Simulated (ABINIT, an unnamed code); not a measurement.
# Sr2MgWO6 (Fm-3m): G0W0 on several meshes in ABINIT

Aim: the GW shift of Sr2MgWO6 (Fm-3m) against the k mesh.

Main program and level: ABINIT 10.8.3; LDA and many-body steps on it, plane waves.

## (1) Set-up

Symmetry: Fm-3m, No. 225, cubic system. The conventional cell has a = 8.029 Å, b = 8.029 Å, c = 8.029 Å, α = 90.00°, β = 90.00°, γ = 90.00°. Nearest to Sr lie 12 O at 2.84 Å. Mg has 6 O at 2.07 Å nearest. W has 6 O at 1.95 Å nearest. Nearest to O lie 1 W at 1.95 Å and 1 Mg at 2.07 Å and 4 Sr at 2.84 Å. Farther neighbours and most contacts between anions are not listed.

The cell and positions are those that the Materials Project relaxed with its own functionals (PBE, PBE+U or r2SCAN), kept fixed. Spin-orbit coupling is left out unless a step names it.

## (2) Empty states on the mesh, 2×2×2 mesh, 274 bands

This step: ABINIT 10.8.3; DFT, LDA, plane waves, norm-conserving pseudopotentials.

The sums over transitions need many empty states on a uniform mesh; this step solves for them.

File run.abi:

```
acell 3*1.0 Angstrom
rprim 
  0.000000000000 4.014636000000 4.014636000000
  4.014636000000 0.000000000000 4.014636000000
  4.014636000000 4.014636000000 0.000000000000
ntypat 4
znucl 38 12 74 8
natom 10
typat 1 1 2 3 4 4 4 4 4 4
xred 
  0.250000000000 0.250000000000 0.250000000000
  0.750000000000 0.750000000000 0.750000000000
  0.500000000000 0.500000000000 0.500000000000
  0.000000000000 -0.000000000000 0.000000000000
  0.757321000000 0.242679000000 0.757321000000
  0.242679000000 0.242679000000 0.757321000000
  0.757321000000 0.757321000000 0.242679000000
  0.757321000000 0.242679000000 0.242679000000
  0.242679000000 0.757321000000 0.242679000000
  0.242679000000 0.757321000000 0.757321000000
pp_dirpath "pseudos"
pseudos "Sr.upf, Mg.upf, W.upf, O.upf"
ecut 38
ngkpt 2 2 2
nshiftk 1
shiftk 0 0 0
kptopt 1
chksymbreak 0
iscf -2
irdden 1
istwfk *1
nband 274
nbdbuf 24
tolwfr 1e-09
nstep 60
prtvol 0
indata_prefix "in"
outdata_prefix "out"
tmpdata_prefix "tmp"
```

Command:

```console
$ OMP_NUM_THREADS=1 mpirun -n 4 abinit run.abi > log
```

Numbers of over 12 decimals in the logs are rounded to 6 here.

The program printed:

```text
.Version 10.8.3 of ABINIT. v10.8.2 released Aug 2026.

 Symmetries : space group Fm -3 m (#225); Bravais cF (face-center cubic)
[... echo of the input left out ...]
== DATASET  1 ==================================================================
-   mpi_nproc: 4, omp_nthreads: 1 (-1 if OMP is not activated)
-    --> not optimal distribution: autoparal keyword recommended in input file <--

--- !DatasetInfo
iteration_state: {dtset: 1, }
dimensions: {natom: 10, nkpt: 3, mband: 274, nsppol: 1, nspinor: 1, nspden: 1, mpw: 9841, }
cutoff_energies: {ecut:  38.0, pawecutdg:  -1.0, }
[...]
2.93955    2.93955    2.95651    2.95654    2.95654    2.95656    2.96857    2.96858
   2.96861    2.98287    2.98291    2.98321    2.99663    2.99707    3.00920    3.02024
   3.02130    3.02724
 prteigrs : prtvol=0 or 1, do not print more k-points.

== END DATASET(S) ==============================================================
================================================================================

 -outvars: echo values of variables after computation  --------
            nband         274
             nkpt           3
          spgroup         225
 [... the other variables as echoed above ...]

 Calculation completed.
```

Elapsed: 4.6 min, on 4 MPI ranks of Arm Neoverse N1, shared host; peak memory 0.48 GiB; 18 min of CPU time.

This step gave:

```yaml
gap: 2.654 eV
k_of_the_valence_top: 0, 0, 0
k_of_the_conduction_bottom: 0.5, 0.5, 0
least_direct_gap: 2.731 eV
k_points_computed: 3
lowest_point_of_the_top_converged_band_above_the_valence_top: 71.2669 eV
```

On this mesh the gap is 2.654 eV.

The density comes from a self-consistent run that is not shown.

## (3) Screening, 2×2×2 mesh, 125 bands, screening to 114.3 eV

The RPA dielectric matrix is built and inverted for each q.

This step: RPA screening on LDA, plane waves, norm-conserving pseudopotentials.

run.abi: that of step 2 with these lines changed.

```diff
@@ -28,10 +28,11 @@
 chksymbreak 0
-iscf -2
-irdden 1
 istwfk *1
-nband 274
-nbdbuf 24
-tolwfr 1e-09
-nstep 60
-prtvol 0
+occopt 1
+irdwfk 1
+optdriver 3
+nband 125
+ecuteps 4.2
+inclvkb 2
+awtr 1
+symchi 1
 indata_prefix "in"
```

The program printed:

```text
.Version 10.8.3 of ABINIT. v10.8.2 released Aug 2026.

 Symmetries : space group Fm -3 m (#225); Bravais cF (face-center cubic)
[... echo of the input left out ...]
== DATASET  1 ==================================================================
-   mpi_nproc: 4, omp_nthreads: 1 (-1 if OMP is not activated)

--- !DatasetInfo
iteration_state: {dtset: 1, }
dimensions: {natom: 10, nkpt: 3, mband: 125, nsppol: 1, nspinor: 1, nspden: 1, mpw: 9841, }
cutoff_energies: {ecut:  38.0, pawecutdg:  -1.0, }
electrons: {nelect:   8.00000000E+01, charge:   0.00000000E+00, occopt:   1.00000000E+00, tsmear:   1.00000000E-02, }

 SCREENING: Calculation of the susceptibility and dielectric matrices

 Based on a program developped by R.W. Godby, V. Olevano, G. Onida, and L. Reining.
 Incorporated in ABINIT by V. Olevano, G.-M. Rignanese, and M. Torrent.
.Using double precision arithmetic ; gwpc =  8

[... cell and pseudopotentials left out ...]
--------------------------------------------------------------------------------

 ==== K-mesh for the wavefunctions ====
 Number of points in the irreducible wedge :     3
[... list of points left out ...]
 Together with 48 symmetry operations and time-reversal symmetry
 yields     8 points in the full Brillouin Zone.

 ==== Q-mesh for the screening function ====
 Number of points in the irreducible wedge :     3
[... list of points left out ...]
 Together with 48 symmetry operations and time-reversal symmetry
 yields     8 points in the full Brillouin Zone.

 setmesh: FFT mesh size selected  =    40x   40x   40
          total number of points  =        64000

 vcoul_init : cutoff-mode = AUXILIARY_FUNCTION
 q-points for optical limit:   1
     1)      0.000010    0.000020    0.000030

- screening: taking advantage of time-reversal symmetry
- Maximum band index for partially occupied states nbvw = 40
- Remaining bands to be divided among processors   nbcw = 85
- Number of bands treated by each node ~21

 Number of electrons calculated from density =   80.0000; Expected =   80.0000
 average of density, n =  0.091606
 r_s =    1.3761
 omega_plasma =   29.1956 [eV]

 calculating chi0 at frequencies [eV] :
  1    0.000000E+00    0.000000E+00
  2    0.000000E+00    2.919564E+01

--------------------------------------------------------------------------------
  q-point number  1        q = ( 0.000000, 0.000000, 0.000000) [r.l.u.]
--------------------------------------------------------------------------------
[... chi0 elements left out ...]
 For q-point:  0.000010 0.000020 0.000030
  dielectric constant =   5.1116
  dielectric constant without local fields =   6.2547

  Average fulfillment of the sum rule on Im[epsilon] for q-point    1 :     45.30  [%]
[... wings left out ...]
  q-point number  2        q = ( 0.500000, 0.000000, 0.000000) [r.l.u.]
--------------------------------------------------------------------------------
[... chi0 elements left out ...]
  Average fulfillment of the sum rule on Im[epsilon] for q-point    2 :     52.47  [%]

 [... 1 further q-points ...]
```

Run time: 80 s. Hardware: 4 MPI ranks; peak memory 2 GiB.

Numbers from this step:

| Property | Result |
| --- | --- |
| ε∞ with local fields, on this mesh, along the program's q direction | 5.112 |
| the same without local fields | 6.255 |
| plasma frequency | 29.20 eV |
| plane waves in the screening matrix | 339 |

Local fields lower ε∞ by 18 %. On a Γ-centred mesh this coarse the value itself is usually too large, while a short band sum pulls it down.

## (4) 2×2×2

The self-energy is evaluated for the states that the input lists, and the levels follow from it, in one-shot runs by the linearised quasiparticle equation.

This step: G0W0 on LDA, plane waves, norm-conserving pseudopotentials.

run.abi: that of step 3 with these lines changed.

```diff
@@ -31,8 +31,17 @@
 irdwfk 1
-optdriver 3
+optdriver 4
 nband 125
+gwcalctyp 0
+ecutsigx 38
+symsigma 1
+nkptgw 2
+kptgw 
+  0.0000000000 0.0000000000 0.0000000000
+  0.5000000000 0.5000000000 0.0000000000
+bdgw 
+  38 43
+  38 43
 ecuteps 4.2
-inclvkb 2
-awtr 1
-symchi 1
+irdscr 1
+ppmodel 1
 indata_prefix "in"
```

The program printed:

```text
.Version 10.8.3 of ABINIT. v10.8.2 released Aug 2026.

 Symmetries : space group Fm -3 m (#225); Bravais cF (face-center cubic)
[... echo of the input left out ...]
== DATASET  1 ==================================================================
-   mpi_nproc: 4, omp_nthreads: 1 (-1 if OMP is not activated)

--- !DatasetInfo
iteration_state: {dtset: 1, }
dimensions: {natom: 10, nkpt: 3, mband: 125, nsppol: 1, nspinor: 1, nspden: 1, mpw: 9841, }
cutoff_energies: {ecut:  38.0, pawecutdg:  -1.0, }
electrons: {nelect:   8.00000000E+01, charge:   0.00000000E+00, occopt:   1.00000000E+00, tsmear:   1.00000000E-02, }

 SIGMA: Calculation of the GW corrections

 Based on a program developped by R.W. Godby, V. Olevano, G. Onida, and L. Reining.
 Incorporated in ABINIT by V. Olevano, G.-M. Rignanese, and M. Torrent.
.Using double precision arithmetic ; gwpc =  8

[... cell and pseudopotentials left out ...]
--------------------------------------------------------------------------------

 ==== K-mesh for the wavefunctions ====
 Number of points in the irreducible wedge :     3
[... list of points left out ...]
 Together with 48 symmetry operations and time-reversal symmetry
 yields     8 points in the full Brillouin Zone.

 ==== Q-mesh for screening function ====
 Number of points in the irreducible wedge :     3
[... list of points left out ...]
 Together with 48 symmetry operations and time-reversal symmetry
 yields     8 points in the full Brillouin Zone.

 vcoul_init : cutoff-mode = AUXILIARY_FUNCTION
 q-points for optical limit:   1
     1)      0.000010    0.000020    0.000030
 setmesh: FFT mesh size selected  =    60x   60x   60
          total number of points  =       216000

 Number of electrons calculated from density =   80.0000; Expected =   80.0000
 average of density, n =  0.091606
 r_s =    1.3761
 omega_plasma =   29.1956 [eV]

 === KS Band Gaps ===
  >>>> For spin  1
   Minimum direct gap =   2.7313 [eV], located at k-point      :   0.5000  0.5000  0.0000
   Fundamental gap    =   2.6540 [eV], Top of valence bands at :   0.0000  0.0000  0.0000
                                       Bottom of conduction at :   0.5000  0.5000  0.0000
 SIGMA fundamental parameters:
 PLASMON POLE MODEL  1
 number of plane-waves for SigmaX                 9841
 number of plane-waves for SigmaC and W            339
 number of plane-waves for wavefunctions          9841
 number of bands                                   125
 number of independent spin polarizations            1
 number of spinorial components                      1
 number of k-points in IBZ                           3
 number of q-points in IBZ                           3
 number of symmetry operations                      48
 number of k-points in BZ                            8
 number of q-points in BZ                            8
 number of frequencies for dSigma/dE                 9
 frequency step for dSigma/dE [eV]                0.25
 number of omega for Sigma on real axis              0
 max omega for Sigma on real axis  [eV]           0.00
 zcut for avoiding poles [eV]                     0.10

 EPSILON^-1 parameters (SCR file):
 dimension of the eps^-1 matrix on file            339
 dimension of the eps^-1 matrix used               339
 number of plane-waves for wavefunctions          9841
 number of bands                                   125
 number of q-points in IBZ                           3
 number of frequencies                               2
 number of real frequencies                          1
 number of imag frequencies                          1

 matrix elements of self-energy operator (all in [eV])

 Perturbative Calculation

--- !SelfEnergy_ee
iteration_state: {dtset: 1, }
kpoint     : [   0.000,    0.000,    0.000, ]
spin       : 1
KS_gap     :    2.764
QP_gap     :    4.791
Delta_QP_KS:    2.027
data: !SigmaeeData |
     Band     E0 <VxcDFT>   SigX SigC(E0)      Z dSigC/dE  Sig(E)    E-E0       E
       38   6.020 -19.791 -24.489   4.893   0.780  -0.281 -19.639   0.152   6.171
       39   6.020 -19.791 -24.489   4.893   0.780  -0.281 -19.639   0.152   6.171
       40   6.020 -19.791 -24.489   4.893   0.780  -0.281 -19.639   0.152   6.171
       41   8.783 -16.866 -11.368  -2.854   0.824  -0.214 -14.687   2.179  10.962
       42   8.783 -16.866 -11.368  -2.854   0.824  -0.214 -14.687   2.179  10.962
       43   8.783 -16.866 -11.368  -2.854   0.824  -0.214 -14.687   2.179  10.962

--- !SelfEnergy_ee
iteration_state: {dtset: 1, }
kpoint     : [   0.500,    0.500,    0.000, ]
spin       : 1
KS_gap     :    2.731
QP_gap     :    4.795
Delta_QP_KS:    2.064
data: !SigmaeeData |
     Band     E0 <VxcDFT>   SigX SigC(E0)      Z dSigC/dE  Sig(E)    E-E0       E
[...]
41   8.674 -16.558 -10.737  -3.145   0.827  -0.210 -14.346   2.212  10.885
       42   9.836 -18.958 -13.352  -2.703   0.816  -0.225 -16.588   2.370  12.205
       43   9.836 -18.958 -13.352  -2.703   0.816  -0.225 -16.588   2.370  12.205

== END DATASET(S) ==============================================================
================================================================================

 -outvars: echo values of variables after computation  --------
           etotal      0.0000000000E+00
            nband         125
             nkpt           3
          spgroup         225
 [... the other variables as echoed above ...]

 Calculation completed.
```

The job ended after 23 s (4 MPI ranks; peak memory 1.4 GiB).

This step gave:

| Quantity | Value |
| --- | --- |
| G0W0 gap on the points computed | 4.714 eV |
| starting gap on the mesh | 2.654 eV |
| k of the valence top | 0, 0, 0 |
| k of the conduction bottom | 0.5, 0.5, 0 |
| Z at the valence top | 0.78 |
| Z at the conduction bottom | 0.827 |
| least direct G0W0 gap on the computed points | 4.791 eV |

The gap on the mesh goes from 2.65 eV to 4.71 eV, a correction of +2.06 eV.

## (5) Empty states on the mesh, 4×4×4 mesh, 137 bands

This step: DFT, LDA, plane waves, norm-conserving pseudopotentials.

run.abi: that of step 4 with these lines changed.

```diff
@@ -23,3 +23,3 @@
 ecut 38
-ngkpt 2 2 2
+ngkpt 4 4 4
 nshiftk 1
@@ -28,20 +28,10 @@
 chksymbreak 0
+iscf -2
+irdden 1
 istwfk *1
-occopt 1
-irdwfk 1
-optdriver 4
-nband 125
-gwcalctyp 0
-ecutsigx 38
-symsigma 1
-nkptgw 2
-kptgw 
-  0.0000000000 0.0000000000 0.0000000000
-  0.5000000000 0.5000000000 0.0000000000
-bdgw 
-  38 43
-  38 43
-ecuteps 4.2
-irdscr 1
-ppmodel 1
+nband 137
+nbdbuf 12
+tolwfr 1e-09
+nstep 60
+prtvol 0
 indata_prefix "in"
```

The program printed:

```text
.Version 10.8.3 of ABINIT. v10.8.2 released Aug 2026.

 Symmetries : space group Fm -3 m (#225); Bravais cF (face-center cubic)
[... echo of the input left out ...]
== DATASET  1 ==================================================================
-   mpi_nproc: 4, omp_nthreads: 1 (-1 if OMP is not activated)

--- !DatasetInfo
iteration_state: {dtset: 1, }
dimensions: {natom: 10, nkpt: 8, mband: 137, nsppol: 1, nspinor: 1, nspden: 1, mpw: 9841, }
cutoff_energies: {ecut:  38.0, pawecutdg:  -1.0, }
[...]
1.53127    1.53127    1.56635    1.56635    1.56635    1.59749    1.66322    1.67734
   1.67734    1.67734    1.72836    1.72848    1.73578    1.73593    1.74762    1.75121
   1.75356
 prteigrs : prtvol=0 or 1, do not print more k-points.

== END DATASET(S) ==============================================================
================================================================================

 -outvars: echo values of variables after computation  --------
            nband         137
             nkpt           8
          spgroup         225
 [... the other variables as echoed above ...]

 Calculation completed.
```

The job ended after 2.8 min (4 MPI ranks; peak memory 0.56 GiB; 11 min of CPU time).

Numbers from this step:

| Quantity | Value |
| --- | --- |
| gap | 2.654 eV |
| k of the valence top | 0, 0, 0 |
| k of the conduction bottom | 0.5, 0.5, 0 |
| least direct gap | 2.731 eV |
| k points computed | 8 |
| lowest point of the top converged band, above the valence top | 36.33 eV |

On this mesh the gap is 2.654 eV.

## (6) Screening, 4×4×4 mesh, 125 bands, screening to 114.3 eV

This step: RPA screening on LDA, plane waves, norm-conserving pseudopotentials.

run.abi: that of step 5 with these lines changed.

```diff
@@ -28,10 +28,11 @@
 chksymbreak 0
-iscf -2
-irdden 1
 istwfk *1
-nband 137
-nbdbuf 12
-tolwfr 1e-09
-nstep 60
-prtvol 0
+occopt 1
+irdwfk 1
+optdriver 3
+nband 125
+ecuteps 4.2
+inclvkb 2
+awtr 1
+symchi 1
 indata_prefix "in"
```

The program printed:

```text
.Version 10.8.3 of ABINIT. v10.8.2 released Aug 2026.

 Symmetries : space group Fm -3 m (#225); Bravais cF (face-center cubic)
[... echo of the input left out ...]
== DATASET  1 ==================================================================
-   mpi_nproc: 4, omp_nthreads: 1 (-1 if OMP is not activated)

--- !DatasetInfo
iteration_state: {dtset: 1, }
dimensions: {natom: 10, nkpt: 8, mband: 125, nsppol: 1, nspinor: 1, nspden: 1, mpw: 9841, }
cutoff_energies: {ecut:  38.0, pawecutdg:  -1.0, }
electrons: {nelect:   8.00000000E+01, charge:   0.00000000E+00, occopt:   1.00000000E+00, tsmear:   1.00000000E-02, }

 SCREENING: Calculation of the susceptibility and dielectric matrices

 Based on a program developped by R.W. Godby, V. Olevano, G. Onida, and L. Reining.
 Incorporated in ABINIT by V. Olevano, G.-M. Rignanese, and M. Torrent.
.Using double precision arithmetic ; gwpc =  8

[... cell and pseudopotentials left out ...]
--------------------------------------------------------------------------------

 ==== K-mesh for the wavefunctions ====
 Number of points in the irreducible wedge :     8
[... list of points left out ...]
 Together with 48 symmetry operations and time-reversal symmetry
 yields    64 points in the full Brillouin Zone.

 ==== Q-mesh for the screening function ====
 Number of points in the irreducible wedge :     8
[... list of points left out ...]
 Together with 48 symmetry operations and time-reversal symmetry
 yields    64 points in the full Brillouin Zone.

 setmesh: FFT mesh size selected  =    40x   40x   40
          total number of points  =        64000

 vcoul_init : cutoff-mode = AUXILIARY_FUNCTION
 q-points for optical limit:   1
     1)      0.000010    0.000020    0.000030

- screening: taking advantage of time-reversal symmetry
- Maximum band index for partially occupied states nbvw = 40
- Remaining bands to be divided among processors   nbcw = 85
- Number of bands treated by each node ~21

 Number of electrons calculated from density =   80.0000; Expected =   80.0000
 average of density, n =  0.091606
 r_s =    1.3761
 omega_plasma =   29.1956 [eV]

 calculating chi0 at frequencies [eV] :
  1    0.000000E+00    0.000000E+00
  2    0.000000E+00    2.919564E+01

--------------------------------------------------------------------------------
  q-point number  1        q = ( 0.000000, 0.000000, 0.000000) [r.l.u.]
--------------------------------------------------------------------------------
[... chi0 elements left out ...]
 For q-point:  0.000010 0.000020 0.000030
  dielectric constant =   4.3358
  dielectric constant without local fields =   5.3378

  Average fulfillment of the sum rule on Im[epsilon] for q-point    1 :     45.23  [%]
[... wings left out ...]
  q-point number  2        q = ( 0.250000, 0.000000, 0.000000) [r.l.u.]
--------------------------------------------------------------------------------
[... chi0 elements left out ...]
  Average fulfillment of the sum rule on Im[epsilon] for q-point    2 :     58.17  [%]

 [... 6 further q-points ...]
```

Wall time 8.4 min (4 MPI ranks); peak memory 3.4 GiB.

This step gave:

| Property | Result |
| --- | --- |
| ε∞ with local fields, on this mesh, along the program's q direction | 4.336 |
| the same without local fields | 5.338 |
| plasma frequency | 29.20 eV |
| plane waves in the screening matrix | 339 |

(Continued in part 2 of 2.)

[Paths, hosts, dates, memory and timing lines, banners, echoed tables and standing remarks are left out of the program output.]

[Logs are printed without paths, hosts, clocks, repeated set-up lines and the standing remarks that a program may print on its own settings, such as how far it seeks lower states.]

[Runs of the session that timed out or met a known fault of the program may be left out.]

[Hosts, paths, dates, database ids (printed as entryN), source tags and the programs' standing remarks are cut or masked in the printed files.]

[G0W0 gaps are taken among the corrected bands and points alone; a level outside them can change the order at an edge.]

[Where the unnamed code stands beside ABINIT at settings called matched, ABINIT's density can come from a denser mesh and the files from another edition; pairs whose starting gaps differed by over 0.03 eV were left out, so agreement reads better than it is.]
